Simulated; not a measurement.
# V_Ca in CaO (Fm-3m), charge −1, part 2 of 2

How does the lattice of CaO (Fm-3m) respond to V_Ca at charge −1, and which states lie at the filling edge? The model is a cell of 64 host atoms with 1 Ca taken out.

Plane-wave PAW DFT, r2SCAN; relaxation and single points of a defect supercell at fixed charge in a uniform background.

So far: The structure; Relaxing the atoms, r2SCAN.

**2. Relaxing the atoms, r2SCAN (continued)**

Level of this step: plane-wave PAW DFT, r2SCAN; relaxation of all atoms of a defect supercell at fixed charge in a uniform background; PAW set soft_1.

Relaxation path:

```
step  energy less that of the first step (eV)  largest force component (eV/Å)
   1                                   0.0000                          1.9394
   2                                  -1.6585                          0.4157
   3                                  -1.8399                          0.1028
   4                                  -1.8466                          0.0563
   5                                  -1.8469                          0.0489
   6                                  -1.8473                          0.0288
   7                                  -1.8475                          0.0020
```

The atoms that moved most (Å, from the sites as typed, ahead of the random displacement, the mean shift of all atoms taken out):

```
atom      dx      dy      dz  length
 O46  -0.011  -0.158   0.007   0.158
 O60   0.011  -0.007   0.158   0.158
 O62   0.157   0.011  -0.006   0.157
 O31  -0.156   0.005  -0.011   0.157
 O61  -0.006   0.156   0.012   0.156
 O53   0.006  -0.012  -0.156   0.156
Ca50   0.000  -0.045   0.045   0.064
Ca27   0.045   0.000  -0.044   0.063
```

The largest force component ends at 0.0020 eV/Å, within the tolerance of 0.02 eV/Å. The energy fell by 1.85 eV, counted from the randomly displaced start.

The atoms nearest to the centre after the run:

```
atom  distance (Å)
 O61         2.548
 O53         2.549
 O31         2.552
 O62         2.557
 O60         2.560
 O46         2.561
Ca50         3.320
Ca19         3.326
Ca28         3.327
Ca59         3.329
Ca51         3.330
Ca27         3.331
Ca57         3.332
Ca34         3.333
Ca44         3.334
Ca12         3.335
```

**3. Single point**

Defect states can disperse in a cell of this size, so the energy is taken again at a 2×2×2 shifted mesh, on the relaxed structure. This run also reports how far each state near the gap is spread, and the spin density at the nuclei.

The sampling is now a 2×2×2 shifted mesh.

Input file qm1_M1.point/input.yaml:

```yaml
crystal:
  checkpoint: "../qm1_M1.relax.run"
  host: checkpoint
total_charge: -1
basis:
  ecutwfc: 500
  xc_grid: 2
hamiltonian:
  xc: r2scan
  pseudopotentials: { kind: paw, paw: { folder: soft_1 } }
kpoints:
  mp_grid: { grid: [2, 2, 2], shift: [0.5, 0.5, 0.5] }
magnetization:
  spin_polarized: true
  initial_magnetization: 1
  spin_locking: { lock_magnetization: hard }
scf:
  occupations: { method: fermi_dirac, width: 0.01 }
  max_iter: 100
output:
  forces: true
  eigenvalues: true
  charged_corrections:
    epsilon: 3.85
    static_epsilon: 16.67
    defect_position: [0.5, 0.5, 0.5]
  eigenstates: { localisation: true }
  populations: true
  efg: {}
checkpoint:
  read: "../qm1_M1.relax.run"
  write: "../qm1_M1.point.run"
  compress: false
  write_wavefunctions: false
  write_every: 100000
```

The run is started by

```sh
$ dft run input.yaml --threads 4 --pin off --max-ram 15073MiB --backend cpu --events-out ev --progress --plain --runs-dir out
```

Numbers of over 12 decimals in the logs are rounded to 6 here.

The program printed:

```text
[...]
crystal.checkpoint: the structure is that of <dir>, a `relax` run, at its step 7: its result, under r2scan at a charge of -1 e; 63 atoms read, 0 with a starting moment; crystal.structure_sha256 for this input is
[...]
Crystal: 63 atoms, lattice volume = 882.186 Å³
Basis set: ecut = 500 eV, 22335 PW (Γ), exchange–correlation on 144×144×144 points (8 copies of the dense FFT grid, shifted against one another)
Bands: 315, of which v1, the nominal top of the filled ones, is band 252 counted from 1 (251 counted from 0)
Symmetry: 1 space group operations
[...]
k-points: 4 of 8 (time reversal used)
[...]
Stability of the state it starts from, as read at its close in the collinear treatment: not read, because the mixer in use, unlike msr1, does not test its closes by its own steps (another_mixer); its run was given moments
Starting moments: Σ|m| = 1 μB on 63 of 63 sites; this step starts from the density that it was given
[...]
SCF iter   1: F=—  HF=-74773.049368 eV  |F-HF|=—  |Δ(HF+E_count)|=         —  Δρ=7.79e-4 (↑5.69e-5 ↓7.79e-4)  dr2=1.76e-3  dr2_τ=2.79e-5  dr2_m=1.26e-3  M=1.000 μB ∫|m|=1.191 μB  β_m=1.20  ethr=3.87e-7  ⟨swp⟩=18.8  Hψ=29399  notcnv=0  defer=140
[...]
spin=Collinear: Kerker preconditioning applied to the charge; magnetization (m = ρ↑ − ρ↓) channel mixes plain (no charge-response kernel on spin).
SCF iter   2: F=—  HF=-74773.050690 eV  |F-HF|=—  |Δ(HF+E_count)|=   1.32e-3  Δρ=4.33e-4 (↑2.79e-4 ↓4.33e-4)  dr2=1.57e-3  dr2_τ=1.00e-5  dr2_m=5.63e-5  M=1.000 μB ∫|m|=1.189 μB  β_m=1.20  ethr=3.51e-7  ⟨swp⟩=2.5  Hψ=4706  notcnv=0  defer=156  κ⁻¹=1.0e0(r=1)
[...]
SCF iter  19: F=-74773.052706 eV  HF=-74773.052706 eV  |F-HF|=4.95e-10  |Δ(HF+E_count)|=   1.31e-9  Δρ=3.67e-7 (↑3.20e-7 ↓3.67e-7)  dr2=3.69e-9  dr2_τ=4.68e-11  dr2_m=5.35e-11  M=1.000 μB ∫|m|=1.189 μB  ethr=7.14e-12  ⟨swp⟩=2.4  Hψ=4267  notcnv=0
SCF 1 converged in 19 iterations: F = -74773.052706 eV  dr2 = 3.69e-9
[...]
this state was not tested for a lower state beside it, because the mixer in use, unlike msr1, does not test its closes by its own steps (another_mixer; see scf.mixing.algorithm and scf.lower_state_search)
SCF converged after 19 iterations
Magnetization: 1.0000 μB (252.0000 up, 251.0000 down)
Absolute magnetization: 1.1923 μB (∫|ρ↑−ρ↓|, with the PAW one-centre terms)
[...]
Per-site moments (μB) at R_I (Å): [(-1.2459934024549961e-5, 0.986854), (-0.000169246, 0.984909), (-0.000170029, 0.984903), [... 60 left out ...]
Free energy (F): -74773.052706 eV
[...]
Internal energy: -74773.039128 eV  (E = F + TS)
E sigma→0 (E₀):  -74773.045917 eV
Entropy (-TS):   -0.013578 eV (-0.216 meV/atom)
Fermi energy:    7.216589 (↑ 9.382620, ↓ 7.216589) eV
[...]
--- Forces (eV/Å), atoms counted from 1 ---
  atom   1  Ca    -0.00094376     0.00204873    -0.00176979
  atom   2  Ca    -0.00283815     0.00218548    -0.00076382
  [... 16 atoms left out ...]
  atom  19  Ca     0.00439644     0.00487960    -0.00930211
  [... 8 atoms left out ...]
  atom  28  Ca    -0.00501112     0.00848534    -0.00266674
  [... 2 atoms left out ...]
  atom  31  O     -0.00397311    -0.02799344     0.05530584
  [... 14 atoms left out ...]
  atom  46  O      0.05690073     0.00149772    -0.03106994
  [... 3 atoms left out ...]
  atom  50  Ca    -0.00120744    -0.00788246     0.00974441
  [... 2 atoms left out ...]
  atom  53  O     -0.03151395     0.06009557    -0.00434862
  [... 5 atoms left out ...]
  atom  59  Ca    -0.00701377     0.01026437    -0.00351807
  atom  60  O     -0.05796181     0.03162055     0.00072728
  atom  61  O      0.02881718     0.00297506    -0.05981090
  atom  62  O      0.00239695    -0.05567063     0.02911788
  [... 1 atom left out ...]
  max |Σ_I F_I| component: 1.21e-1 eV/Å
--- PAW observables at the nuclei: V_zz in 10²¹ V/m², potentials from the cell's mean, atoms counted from 1 ---
  [... 36 lines on atoms farther from the defect left out ...]
  atom  19  Ca V_zz =    -0.709958   η = 0.6993   by run symmetry: allowed
            electrostatic potential = -2216.324543 V   contact ρ = 41613.994698 e/Å³   contact ρ_s (e/Å³): all electrons -0.039565, valence -0.041301
  [... 16 lines on atoms farther from the defect left out ...]
  atom  28  Ca V_zz =    -0.719999   η = 0.5798   by run symmetry: allowed
[...]
atom  31  O  V_zz =    +2.794308   η = 0.0037   by run symmetry: allowed
[...]
atom  46  O  V_zz =    +2.844362   η = 0.0025   by run symmetry: allowed
[...]
atom  50  Ca V_zz =    +0.636373   η = 0.9700   by run symmetry: allowed
[...]
atom  53  O  V_zz =    +2.809096   η = 0.0028   by run symmetry: allowed
[...]
atom  59  Ca V_zz =    -0.710267   η = 0.7092   by run symmetry: allowed
[...]
atom  60  O  V_zz =    +2.802327   η = 0.0037   by run symmetry: allowed
[...]
atom  61  O  V_zz =    +2.851723   η = 0.0037   by run symmetry: allowed
[...]
atom  62  O  V_zz =    +2.791152   η = 0.0022   by run symmetry: allowed
[...]
--- Charged-cell corrections in eV (Makov–Payne, q = -1.000 e, ε = 3.850 of the electrons, 16.670 with the ions) ---
[...]
E_corr1          = +0.553239  (monopole, q²α_M/2εL)
  F Makov-Payne    = n/a  (the rows are of the electrons' constant alone; dft place-levels tells what screens the charge)
[...]
--- Band table (eV; the first three rows and the last of 8) ---
[...]
[... further k-points left out ...]
--- Löwdin populations: 63 sites ---
  site symbol       q [e]    m [muB]
     0     Ca      8.3385    -0.0000
     1     Ca      8.3383    -0.0002
  [... 16 atoms left out ...]
    18     Ca      8.3310    -0.0020
  [... 8 atoms left out ...]
    27     Ca      8.3309    -0.0020
  [... 2 atoms left out ...]
    30      O      7.2942     0.1580
  [... 14 atoms left out ...]
    45      O      7.2931     0.1600
  [... 3 atoms left out ...]
    49     Ca      8.3313    -0.0020
  [... 2 atoms left out ...]
    52      O      7.2939     0.1585
  [... 5 atoms left out ...]
    58     Ca      8.3310    -0.0020
    59      O      7.2939     0.1584
    60      O      7.2930     0.1601
    61      O      7.2942     0.1579
  [... 1 atom left out ...]
  spilling = 0.018404 (of n_electrons = 503.000000)
```

Elapsed: 8.1 min, on 4 threads of Arm Neoverse V2, shared host; peak memory 6.9 GiB.

Under r2SCAN at a 2×2×2 shifted mesh the largest force component on this structure is 0.06 eV/Å.

From eigenstates.tsv, first k-point; energies on the run's zero. The participation number counts the atoms that a state is spread over, of 63; bands count from 0.

```
spin  band  energy (eV)  occupation  participation  largest share on  share
down   246        6.761        1.00           24.1               O37   0.05
down   247        6.797        1.00           11.6               O31   0.12
down   248        6.846        1.00           35.0                O5   0.04
down   249        6.846        1.00           35.0               O39   0.04
down   250        7.211        0.63            9.2               O31   0.14
down   251        7.223        0.34            9.1               O46   0.14
down   252       11.891        0.00           52.0               Ca1   0.03
down   253       11.891        0.00           52.2               Ca1   0.03
down   254       11.896        0.00           52.0               Ca1   0.03
down   255       12.413        0.00           50.4              Ca12   0.03
down   256       12.445        0.00           50.6              Ca50   0.03
  up   246        6.676        1.00           28.4               O38   0.06
  up   247        6.723        1.00           26.0               O61   0.09
  up   248        6.726        1.00           25.4               O62   0.08
  up   249        6.726        1.00           24.5               O55   0.06
  up   250        6.877        1.00           32.1               O46   0.05
  up   251        6.878        1.00           32.1               O62   0.05
  up   252       11.889        0.00           52.4               Ca1   0.03
  up   253       11.890        0.00           52.1               Ca1   0.03
  up   254       11.895        0.00           52.0               Ca1   0.03
  up   255       12.410        0.00           50.5               Ca2   0.03
  up   256       12.444        0.00           50.6              Ca50   0.03
```

Löwdin populations of the atoms near the centre, and their excess over far atoms of the same element, which can also hold differences between inequivalent host sites (the log counts sites from 0):

```
atom  distance from the centre (Å)  electrons  excess
 O61                          2.55      7.293  -0.074
 O53                          2.55      7.294  -0.073
 O31                          2.55      7.294  -0.073
 O62                          2.56      7.294  -0.073
 O60                          2.56      7.294  -0.073
 O46                          2.56      7.293  -0.074
Ca50                          3.32      8.331  -0.007
Ca19                          3.33      8.331  -0.007
```

The largest moments in the atoms' spheres: O61 0.14, O46 0.14, O53 0.14, O60 0.14, O31 0.14, O62 0.14 μB.

Isotropic hyperfine couplings from the contact spin densities (Fermi contact term with core polarisation, no dipolar part), the largest:

```
atom  isotope  distance from the centre (Å)  contact spin density (e/Å³)  A (MHz)
 O61      17O                          2.55                        0.137    -12.3
 O46      17O                          2.56                        0.136    -12.2
 O53      17O                          2.55                        0.135    -12.2
 O60      17O                          2.56                        0.135    -12.1
 O31      17O                          2.55                        0.135    -12.1
 O62      17O                          2.56                        0.134    -12.1
Ca41     43Ca                          4.79                      -0.0409      1.8
Ca28     43Ca                          3.33                      -0.0408      1.8
Ca42     43Ca                          3.34                      -0.0408      1.8
Ca25     43Ca                          4.79                      -0.0407      1.8
```

From the caveats of place-levels on the r2SCAN run of this state at a 2×2×2 shifted mesh, each cut to its opening words:

- charge −1 (1 μB): it parts from the run at its places by a charge that spreads by about 1.8 Å along one vector (1.7 Å or more is wide), by the spins about the atoms, where the [...]
- charge −1 (1 μB): flagged: stability check not made

**4. Results**

```json
{
  "charge": "−1",
  "total moment": "1.00 μB, locked in the input",
  "energy gained in the first finished relaxation of this state as set up": "1.85 eV, from the randomly displaced start",
  "largest displacement from the ideal sites": "0.16 Å",
  "atoms nearest to the centre": "O 2.55, O 2.55, O 2.55, O 2.56, O 2.56, O 2.56 Å",
  "correction by place-levels, image charge and alignment (r2SCAN)": "0.43 eV",
  "states at the filling edge": "filled in part",
  "largest moment in an atom's sphere": "0.14 μB on O61; 5 others come within a tenth of that"
}
```

At charge −1 the cell relaxes by 1.85 eV from its start (a figure that depends in part on that start) in its first finished relaxation; after the last one (r2SCAN) atoms stand up to 0.16 Å from the ideal sites. place-levels (r2SCAN) holds charge −1 at 1 μB, and puts (0/−1) at 0.16 eV and (−1/−2) at 0.50 eV above the valence top, with a gap of 4.20 eV. The energy fell by 1.848 eV from the randomly displaced start; against the sites as typed, O46 ends farthest off, by 0.16 Å, once the mean shift is taken out. Against a neutral run at the same places, place-levels reads the difference in charge as wide (1.82 Å where it is widest against the cell, wide from 1.66 Å); the carrier so read can be that of either run. Under r2SCAN at a 2×2×2 shifted mesh, some levels at the filling edge are filled in part, under a smearing of 0.01 eV. What this leaves open: r2SCAN makes the gap too small and tends to spread out bound carriers.

[Logs are printed without paths, hosts, clocks, repeated set-up lines and the standing remarks that a program may print on its own settings, such as how far it seeks lower states.]

[Hosts, paths, dates, database ids (printed as entryN), source tags and the programs' standing remarks are cut or masked in the printed files.]

[A defect's name tells the site on which it was built; relaxed atoms can leave that site.]

[For some hosts the program warned that the k-mesh of the response run may be too coarse for force constants and the static dielectric constant; such warnings are not shown here.]
